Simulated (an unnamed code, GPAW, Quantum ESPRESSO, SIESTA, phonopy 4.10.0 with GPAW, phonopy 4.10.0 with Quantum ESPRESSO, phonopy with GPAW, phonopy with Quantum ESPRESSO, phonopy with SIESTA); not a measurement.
**SrVO3 (Pm-3m): modes at Γ in several programs**

Wanted: relaxed cell and Γ modes of SrVO3 (Pm-3m), from more than one program.

Calculated with Quantum ESPRESSO 7.5; DFT PBE, scalar-relativistic, plane waves, JTH PAW pseudopotentials, collinear spin (first level).

**1. The starting structure**

It takes space group Pm-3m (No. 221, cubic). Conventional cell: a = 3.841 Å, b = 3.841 Å, c = 3.841 Å, α = 90.00°, β = 90.00°, γ = 90.00°. Sr has 12 O at 2.72 Å nearest. V has 6 O at 1.92 Å nearest. O has 2 V at 1.92 Å and 4 Sr at 2.72 Å nearest. Farther neighbours and most contacts between anions are not listed.

**2. A first look**

A cheap run with smearing and empty bands tells whether the crystal has a gap and keeps its moments, which sets the smearing width and the k meshes later on.

This step: DFT PBE, scalar-relativistic, plane waves, PAW; PAW set soft_1 (unnamed code).

The input, input.yaml:

```yaml
crystal:
  lattice:
    - [3.8409, 0.0, 0.0]
    - [0.0, 3.8409, 0.0]
    - [0.0, 0.0, 3.8409]
  atoms:
    - { symbol: Sr, position: [0.5, 0.5, 0.5] }
    - { symbol: V, position: [0.0, 0.0, 0.0], spin: 2.0 }
    - { symbol: O, position: [0.5, 0.0, 0.0] }
    - { symbol: O, position: [0.0, 0.5, 0.0] }
    - { symbol: O, position: [0.0, 0.0, 0.5] }
kpoints:
  mp_grid: { grid: [6, 6, 6] }
hamiltonian:
  xc: pbe
  pseudopotentials: { kind: paw, paw: { folder: soft_1 } }
scf:
  occupations: { method: gaussian, width: 0.1 }
output:
  forces: true
  stress: true
  eigenvalues: true
  populations: true
magnetization:
  spin_polarized: true
```

Command:

```sh
dft run input.yaml --threads 4 --pin off --max-ram 9216MiB --backend cpu --events-out ev --progress --plain --runs-dir out
```

Numbers of over 12 decimals in the logs are rounded to 6 here.

The program printed:

```text
Engine: dft, x86_64-unknown-linux-gnu
Pseudopotentials: kind: paw
Pseudopotential: Sr, paw, valence charge 10, recommended cutoff 420 eV (normal), soft_1/Sr.paw
Pseudopotential: V, paw, valence charge 13, recommended cutoff 420 eV (normal), soft_1/V.paw
Pseudopotential: O, paw, valence charge 6, recommended cutoff 420 eV (normal), soft_1/O.paw
Functional definition: PBE
  parameter kappa = 0.804
  parameter beta = 0.066725
  exchange = pbe_x(kappa = kappa, mu = beta*pi^2/3)
  correlation = pbe_c(beta = beta)
Crystal: 5 atoms, lattice volume = 56.663 Å³
Basis set: ecut = 420 eV, 1141 PW (Γ), exchange–correlation on 54×54×54 points (8 copies of the dense FFT grid, shifted against one another)
Bands: 27, of which v1, the nominal top of the filled ones, is band 21 counted from 1 (20 counted from 0)
Symmetry: 48 space group operations
[...]
--- Stress (GPa, compression-positive) ---
        2.894434       0.000000       0.000000
       -0.000000       2.894434      -0.000000
        0.000000       0.000000       2.894434
  P = ⅓ Tr σ = 2.8944 GPa (28.944 kbar)
--- Band table (eV; the first three rows and the last of 40) ---
  k-point 0 ↑: bands = [... 17 lower, 10.1211, 10.1211, 10.1211, 11.3259, 11.3259, 11.3259, 13.7111, 13.7111, ... 2 higher]
  k-point 1 ↑: bands = [... 17 lower, 9.3304, 9.9237, 9.9237, 11.3532, 11.9882, 11.9882, 13.7164, 14.5254, ... 2 higher]
  k-point 2 ↑: bands = [... 17 lower, 8.6067, 9.7419, 9.7419, 11.4089, 12.8995, 12.8995, 13.7235, 15.6093, ... 2 higher]
  k-point 19 ↓: bands = [... 17 lower, 10.4860, 10.4860, 10.4860, 14.3443, 14.3443, 14.3443, 17.7898, 17.7898, ... 2 higher]
--- Löwdin populations: 5 sites ---
  site symbol       q [e]    m [muB]
     0     Sr      8.2533     0.0004
     1      V     11.7687     0.5091
     2      O      6.8821    -0.0072
     3      O      6.8821    -0.0072
     4      O      6.8821    -0.0072
  spilling = 0.008091 (of n_electrons = 41.000000)
[key lines of the parts left out:]
SCF converged after 10 iterations
Magnetization: 0.4942 μB (20.7471 up, 20.2529 down)
Free energy (F): -8165.278077 eV
Fermi energy:    12.499201 eV
```

Elapsed: 3.3 s, on 4 threads of Intel Xeon at 2.70GHz, shared host; peak memory 0.39 GiB.

Worked out from the results:

```
site moments      : 9.44e-4, 0.3783, -0.004254, -0.004254, -0.004254 μB
pressure          : 2.894 GPa
volume per atom   : 11.33 Å³
gap on the k-mesh : 0 eV
```

No gap opens on this mesh, so smearing is kept; the start stands at 2.9 GPa.

**3. The level's own cell, Quantum ESPRESSO PBE**

A level has its own equilibrium cell, which is sought here; levels that aren't relaxed below take the first one's cell. Plane waves with collinear spin potentials: the basis doesn't move with the atoms and converges with the cutoff.

This step: DFT PBE, scalar-relativistic, plane waves, JTH PAW pseudopotentials, collinear spin (Quantum ESPRESSO 7.5).

The input, relax.py:

```python
import os
import numpy as np
from ase.io import read, write
from ase.calculators.espresso import Espresso, EspressoProfile
from ase.constraints import FixSymmetry
from ase.optimize import BFGS
from ase.filters import FrechetCellFilter

moments = [0.0, 0.46, 0.0, 0.0, 0.0]
def calculator(label):
    return Espresso(profile=EspressoProfile(command='mpirun -n 4 pw.x -nk 4', pseudo_dir=os.path.abspath('pseudo')), directory=label,
                    pseudopotentials={'Sr': 'Sr.upf', 'V': 'V.upf', 'O': 'O.upf'}, kpts=(10, 10, 10),
                    input_data=dict(ecutwfc=68.0, ecutrho=340.0, occupations='smearing', smearing='fd', degauss=0.00735, conv_thr=1e-10,
                                    mixing_beta=0.4, electron_maxstep=200, tprnfor=True, tstress=True, disk_io='none'))

atoms = read('POSCAR')
atoms.set_initial_magnetic_moments(moments)
atoms.set_constraint(FixSymmetry(atoms, symprec=1e-3))
atoms.calc = calculator('relax')
opt = BFGS(FrechetCellFilter(atoms), trajectory='relax.traj')
if not opt.run(fmax=0.002, steps=80):
    raise RuntimeError('relaxation not converged')
print('cell', atoms.cell.cellpar().round(4), 'volume per atom', round(atoms.get_volume() / len(atoms), 4))
```

The input, POSCAR:

```
Sr V  O 
 1.0000000000000000
     3.8409000000000000    0.0000000000000000    0.0000000000000000
     0.0000000000000000    3.8409000000000000    0.0000000000000000
     0.0000000000000000    0.0000000000000000    3.8409000000000000
 Sr  V   O  
   1   1   3
Direct
  0.5000000000000000  0.5000000000000000  0.5000000000000000
  0.0000000000000000  0.0000000000000000  0.0000000000000000
  0.5000000000000000  0.0000000000000000  0.0000000000000000
  0.0000000000000000  0.5000000000000000  0.0000000000000000
  0.0000000000000000  0.0000000000000000  0.5000000000000000
```

Command:

```sh
python relax.py
```

The program printed:

```text
[clock times left out]
Step          Energy          fmax
BFGS:    0    -8161.553659        0.205542
BFGS:    1    -8161.555484        0.181931
BFGS:    2    -8161.562713        0.003666
BFGS:    3    -8161.562737        0.000000
cell [ 3.8609  3.8609  3.8609 90.     90.     90.    ] volume per atom 11.5109
```

Relaxation path:

| step | energy less that of the first step (eV) | volume (Å³) |
| --- | --- | --- |
| 1 | 0.0000 | 56.66 |
| 2 | -0.0018 | 56.76 |
| 3 | -0.0091 | 57.54 |
| 4 | -0.0091 | 57.55 |

| conventional cell, symmetrised | before | after | change |
| --- | --- | --- | --- |
| a (Å) | 3.841 | 3.861 | +0.5 % |
| b (Å) | 3.841 | 3.861 | +0.5 % |
| c (Å) | 3.841 | 3.861 | +0.5 % |
| volume (Å³/atom) | 11.33 | 11.51 | +1.6 % |

Final coordinates:

```
CELL_PARAMETERS angstrom
3.86095 0.00000 0.00000
0.00000 3.86095 0.00000
0.00000 0.00000 3.86095
ATOMIC_POSITIONS crystal
Sr 0.50000 0.50000 0.50000
V 0.00000 0.00000 0.00000
O 0.50000 0.00000 0.00000
O 0.00000 0.50000 0.00000
O 0.00000 0.00000 0.50000
```

Worked out from the results:

```yaml
volume_per_atom: 11.51 Å³
```

The cutoff is raised for this step, since the stress converges more slowly than the forces and a low one would shrink the cell.

**4. Forces on displaced atoms, Quantum ESPRESSO PBE (own cell)**

At the zone centre all cells move alike, so single atoms of the unit cell are moved, by 0.02 Å along the few directions that symmetry leaves unlike.

The input, forces.py:

```python
import os
import numpy as np
from ase.io import read, write
from ase.calculators.espresso import Espresso, EspressoProfile
from glob import glob

moments = [0.0, 0.46, 0.0, 0.0, 0.0]
def calculator(label):
    return Espresso(profile=EspressoProfile(command='mpirun -n 4 pw.x -nk 4', pseudo_dir=os.path.abspath('pseudo')), directory=label,
                    pseudopotentials={'Sr': 'Sr.upf', 'V': 'V.upf', 'O': 'O.upf'}, kpts=(10, 10, 10),
                    input_data=dict(ecutwfc=50.0, ecutrho=250.0, occupations='smearing', smearing='fd', degauss=0.00735, conv_thr=1e-10,
                                    mixing_beta=0.4, electron_maxstep=200, tprnfor=True, tstress=False, disk_io='none'))

forces = []
for name in sorted(glob('POSCAR-*')):
    atoms = read(name, format='vasp')
    atoms.set_initial_magnetic_moments(np.repeat(moments, 1))
    atoms.calc = calculator(name.replace('POSCAR', 'disp'))
    forces.append(atoms.get_forces())
    print(name, 'energy', round(atoms.get_potential_energy(), 6), 'eV  largest force', round(float(abs(forces[-1]).max()), 5), 'eV/A', flush=True)
np.save('forces.npy', np.array(forces))
```

The input, POSCAR:

```
Sr V  O 
 1.0000000000000000
     3.8609451999999984    0.0000000000000000    0.0000000000000000
     0.0000000000000000    3.8609451999999984    0.0000000000000000
     0.0000000000000000    0.0000000000000000    3.8609451999999984
 Sr  V   O  
   1   1   3
Direct
  0.4999999999999999  0.4999999999999999  0.4999999999999999
  0.0000000000000000  0.0000000000000000  0.0000000000000000
  0.4999999999999999  0.0000000000000000  0.0000000000000000
  0.0000000000000000  0.4999999999999999  0.0000000000000000
  0.0000000000000000  0.0000000000000000  0.4999999999999999
```

The input, displace.py:

```python
import phonopy
from phonopy.interface.calculator import read_crystal_structure, write_supercells_with_displacements

cell, info = read_crystal_structure('POSCAR', interface_mode='vasp')
cell.magnetic_moments = [0.0, 0.46, 0.0, 0.0, 0.0]
ph = phonopy.Phonopy(cell, supercell_matrix=[1, 1, 1], primitive_matrix='P')
ph.generate_displacements(distance=0.02)
write_supercells_with_displacements('vasp', ph.supercell, ph.supercells_with_displacements)
ph.save('phonopy_disp.yaml')
print(len(ph.supercells_with_displacements), 'displaced supercells of', len(ph.supercell), 'atoms')
```

Command:

```sh
python displace.py
python forces.py
```

The program printed:

```text
POSCAR-001 energy -8161.48972 eV  largest force 0.08011 eV/A
POSCAR-002 energy -8161.488348 eV  largest force 0.21723 eV/A
POSCAR-003 energy -8161.488551 eV  largest force 0.17924 eV/A
```

The largest force components lie between 0.080 and 0.22 eV/Å. The forces are taken at 50 Ry, well under the cutoff of the relaxation, so they carry a larger basis error.

**5. Force constants by phonopy, Quantum ESPRESSO PBE (own cell)**

Forces over shifts give the constants, symmetry fills in the rest, and the drift of the forces is removed so that the acoustic modes vanish at Γ.

The input, phonons.py:

```python
import numpy as np
import phonopy

ph = phonopy.load('phonopy_disp.yaml', produce_fc=False, is_nac=False)
f = np.load('forces.npy')
ph.forces = f - f.mean(axis=1, keepdims=True)
ph.produce_force_constants()
ph.symmetrize_force_constants()
ph.run_qpoints([[0, 0, 0]])
print('THz', np.round(ph.qpoints.frequencies[0], 3))
ph.set_irreps([0, 0, 0], degeneracy_tolerance=0.05)
ph.show_irreps()
```

Command:

```sh
python phonons.py
```

The program printed:

```text
THz [-0.    -0.    -0.     4.558  4.558  4.558  9.536  9.536  9.536  9.735
  9.735  9.735 16.278 16.278 16.278]
RuntimeError: Magnetic space group is not supported.
```

Numbers from this step:

| Quantity | Value |
| --- | --- |
| highest optical zone-centre mode (no LO-TO term) | 543.0 cm⁻¹ |
| lowest optical zone-centre mode | 152.0 cm⁻¹ |

No LO-TO term; unit eigenvectors of the mass-weighted matrix. Modes at Γ, with each element's share of the kinetic energy:

| mode | frequency (cm⁻¹) | Sr % | V % | O % |
| --- | --- | --- | --- | --- |
| 1 | 0.0 | 47 | 27 | 26 |
| 2 | 0.0 | 47 | 27 | 26 |
| 3 | 0.0 | 47 | 27 | 26 |
| 4 | 152.0 | 53 | 20 | 27 |
| 5 | 152.0 | 53 | 20 | 27 |
| 6 | 152.0 | 53 | 20 | 27 |
| 7 | 318.1 | 0 | 53 | 47 |
| 8 | 318.1 | 0 | 53 | 47 |
| 9 | 318.1 | 0 | 53 | 47 |
| 10 | 324.7 | 0 | 0 | 100 |
| 11 | 324.7 | 0 | 0 | 100 |
| 12 | 324.7 | 0 | 0 | 100 |
| 13 | 543.0 | 0 | 0 | 100 |
| 14 | 543.0 | 0 | 0 | 100 |
| 15 | 543.0 | 0 | 0 | 100 |

Displacements in mode 4 (152.0 cm⁻¹), the largest set to 1:
```
Sr1  0.12  0.17  1.00
V2  -0.09 -0.14 -0.81
O3  -0.11 -0.17 -0.99
O4  -0.12 -0.16 -0.99
O5  -0.12 -0.17 -0.93
```

Displacements in mode 11 (324.7 cm⁻¹), the largest set to 1:
```
Sr1  0.00  0.00  0.00
V2   0.00  0.00  0.00
O3   0.00  0.19  1.00
O4  -0.07  0.00 -1.00
O5   0.07 -0.19  0.00
```

The lowest optical mode at Γ lies at 152 cm⁻¹.

**6. The level's own cell, GPAW PBE**

A level has its own equilibrium cell, which is sought here; levels that aren't relaxed below take the first one's cell. Plane waves don't move with the atoms and converge with the cutoff; the PAW setups add fixed atomic parts.

This step: DFT PBE, scalar-relativistic, plane waves, GPAW PAW setups, collinear spin (GPAW 26.7.0).

The input, relax.py:

```python
import os
import numpy as np
from ase.io import read, write
from gpaw import GPAW, PW, FermiDirac
from ase.constraints import FixSymmetry
from ase.optimize import BFGS
from ase.filters import FrechetCellFilter

moments = [0.0, 0.46, 0.0, 0.0, 0.0]
def calculator(label):
    return GPAW(mode=PW(850), xc='PBE', kpts={'size': (10, 10, 10), 'gamma': True}, occupations=FermiDirac(0.1),
                convergence={'forces': 1e-4, 'density': 1e-7}, maxiter=200, txt=label + '.txt')

atoms = read('POSCAR')
atoms.set_initial_magnetic_moments(moments)
atoms.set_constraint(FixSymmetry(atoms, symprec=1e-3))
atoms.calc = calculator('relax')
opt = BFGS(FrechetCellFilter(atoms), trajectory='relax.traj')
if not opt.run(fmax=0.002, steps=80):
    raise RuntimeError('relaxation not converged')
print('cell', atoms.cell.cellpar().round(4), 'volume per atom', round(atoms.get_volume() / len(atoms), 4))
```

POSCAR is that of step 4.

Command:

```sh
mpirun -n 4 gpaw python relax.py
```

The program printed:

```text
[clock times left out]
Step          Energy          fmax
BFGS:    0      -39.404389        0.118118
BFGS:    1      -39.404971        0.104804
BFGS:    2      -39.407196        0.001082
cell [ 3.8725  3.8725  3.8725 90.     90.     90.    ] volume per atom 11.6148
cell [ 3.8725  3.8725  3.8725 90.     90.     90.    ] volume per atom 11.6148
cell [ 3.8725  3.8725  3.8725 90.     90.     90.    ] volume per atom 11.6148
cell [ 3.8725  3.8725  3.8725 90.     90.     90.    ] volume per atom 11.6148
```

Relaxation path:

| step | energy less that of the first step (eV) | volume (Å³) |
| --- | --- | --- |
| 1 | 0.0000 | 57.55 |
| 2 | -0.0006 | 57.61 |
| 3 | -0.0028 | 58.07 |

| conventional cell, symmetrised | before | after | change |
| --- | --- | --- | --- |
| a (Å) | 3.861 | 3.873 | +0.3 % |
| b (Å) | 3.861 | 3.873 | +0.3 % |
| c (Å) | 3.861 | 3.873 | +0.3 % |
| volume (Å³/atom) | 11.51 | 11.61 | +0.9 % |

Final coordinates:

```
Sr V O
1.0
     3.87252    0.00000    0.00000
     0.00000    3.87252    0.00000
     0.00000    0.00000    3.87252
Sr V O
1 1 3
Direct
  0.50000 0.50000 0.50000
  0.00000 0.00000 0.00000
  0.50000 0.00000 0.00000
  0.00000 0.50000 0.00000
  0.00000 0.00000 0.50000
```

Numbers from this step:

| Quantity | Value |
| --- | --- |
| volume per atom | 11.61 Å³ |

Its volume is 0.9 % above that of the first level. The cutoff is raised for this step, since the stress converges more slowly than the forces and a low one would shrink the cell.

**7. Forces on displaced atoms, GPAW PBE (own cell)**

The input, forces.py:

```python
import os
import numpy as np
from ase.io import read, write
from gpaw import GPAW, PW, FermiDirac
from glob import glob
from ase.parallel import parprint, world

moments = [0.0, 0.46, 0.0, 0.0, 0.0]
def calculator(label):
    return GPAW(mode=PW(650), xc='PBE', kpts={'size': (10, 10, 10), 'gamma': True}, occupations=FermiDirac(0.1),
                convergence={'forces': 1e-4, 'density': 1e-7}, maxiter=200, txt=label + '.txt')

forces = []
for name in sorted(glob('POSCAR-*')):
    atoms = read(name, format='vasp')
    atoms.set_initial_magnetic_moments(np.repeat(moments, 1))
    atoms.calc = calculator(name.replace('POSCAR', 'disp'))
    forces.append(atoms.get_forces())
    parprint(name, 'energy', round(atoms.get_potential_energy(), 6), 'eV  largest force', round(float(abs(forces[-1]).max()), 5), 'eV/A', flush=True)
if world.rank == 0:
    np.save('forces.npy', np.array(forces))
```

The input, POSCAR:

```
Sr V  O 
 1.0000000000000000
     3.8725222999999978    0.0000000000000000    0.0000000000000000
     0.0000000000000000    3.8725222999999978    0.0000000000000000
     0.0000000000000000    0.0000000000000000    3.8725222999999978
 Sr  V   O  
   1   1   3
Direct
  0.5000000000000000  0.5000000000000000  0.5000000000000000
  0.0000000000000000  0.0000000000000000  0.0000000000000000
  0.5000000000000000  0.0000000000000000  0.0000000000000000
  0.0000000000000000  0.5000000000000000  0.0000000000000000
  0.0000000000000000  0.0000000000000000  0.5000000000000000
```

displace.py is that of step 4.

Command:

```sh
python displace.py
mpirun -n 4 gpaw python forces.py
```

The program printed:

```text
POSCAR-001 energy -39.275882 eV  largest force 0.07895 eV/A
POSCAR-002 energy -39.274465 eV  largest force 0.21472 eV/A
POSCAR-003 energy -39.274679 eV  largest force 0.17986 eV/A
```

Worked out from the results:

```
net force left over, by displaced cell : 1.00e-5, 6.00e-5, 4.40e-4 eV/Å
```

The largest force components lie between 0.079 and 0.21 eV/Å. The forces are taken at 650 eV, well under the cutoff of the relaxation, so they carry a larger basis error.

**8. Force constants by phonopy, GPAW PBE (own cell)**

phonons.py is that of step 5.

Command:

```sh
python phonons.py
```

The program printed:

```text
THz [-0.     0.     0.     4.521  4.521  4.521  9.49   9.49   9.49   9.724
  9.724  9.724 16.274 16.274 16.274]
RuntimeError: Magnetic space group is not supported.
```

Worked out from the results:

| Quantity | Value |
| --- | --- |
| highest optical zone-centre mode (no LO-TO term) | 542.9 cm⁻¹ |
| lowest optical zone-centre mode | 150.8 cm⁻¹ |

No LO-TO term; unit eigenvectors of the mass-weighted matrix. The modes at Γ (shares of kinetic energy by element, %):

| mode | frequency (cm⁻¹) | Sr % | V % | O % |
| --- | --- | --- | --- | --- |
| 1 | 0.0 | 47 | 27 | 26 |
| 2 | 0.0 | 47 | 27 | 26 |
| 3 | 0.0 | 47 | 27 | 26 |
| 4 | 150.8 | 53 | 20 | 27 |
| 5 | 150.8 | 53 | 20 | 27 |
| 6 | 150.8 | 53 | 20 | 27 |
| 7 | 316.6 | 0 | 53 | 47 |
| 8 | 316.6 | 0 | 53 | 47 |
| 9 | 316.6 | 0 | 53 | 47 |
| 10 | 324.4 | 0 | 0 | 100 |
| 11 | 324.4 | 0 | 0 | 100 |
| 12 | 324.4 | 0 | 0 | 100 |
| 13 | 542.9 | 0 | 0 | 100 |
| 14 | 542.9 | 0 | 0 | 100 |
| 15 | 542.9 | 0 | 0 | 100 |

The highest optical mode goes from 543.0 cm⁻¹ in the first level to 542.9 cm⁻¹, in a cell 0.9 % larger.

**9. The two compared: Quantum ESPRESSO PBE JTH PAW 50 (own cell) and GPAW PBE 650 (own cell)**

Modes are matched by rank at each shared wavevector, so modes of unlike symmetry can be paired where their order differs.

Numbers from this step:

* root-mean-square difference: 1 cm⁻¹
* largest difference: 1.53 cm⁻¹

Mode numbers are those of the first run; the acoustic modes at Γ are left out. Frequencies side by side, by row:

| q (reciprocal lattice) | mode | Quantum ESPRESSO PBE JTH PAW 50 (own cell) (cm⁻¹) | GPAW PBE 650 (own cell) (cm⁻¹) |
| --- | --- | --- | --- |
| 0 0 0 | 4 | 152 | 150.8 |
| 0 0 0 | 5 | 152 | 150.8 |
| 0 0 0 | 6 | 152 | 150.8 |
| 0 0 0 | 7 | 318.1 | 316.6 |
| 0 0 0 | 8 | 318.1 | 316.6 |
| 0 0 0 | 9 | 318.1 | 316.6 |
| 0 0 0 | 10 | 324.7 | 324.4 |
| 0 0 0 | 11 | 324.7 | 324.4 |
| 0 0 0 | 12 | 324.7 | 324.4 |
| 0 0 0 | 13 | 543 | 542.9 |
| 0 0 0 | 14 | 543 | 542.9 |
| 0 0 0 | 15 | 543 | 542.9 |

The largest difference on the solved modes is 1.53 cm⁻¹, 0.28 % of the first level's highest frequency.

(Part 1 of 2 ends here.)

[Host names and launcher messages were left out of these logs when they were recorded.]

[Logs are printed without paths, hosts, clocks, repeated set-up lines and the standing remarks that a program may print on its own settings, such as how far it seeks lower states.]

[Hosts, paths, dates, database ids (printed as entryN), source tags and the programs' standing remarks are cut or masked in the printed files.]
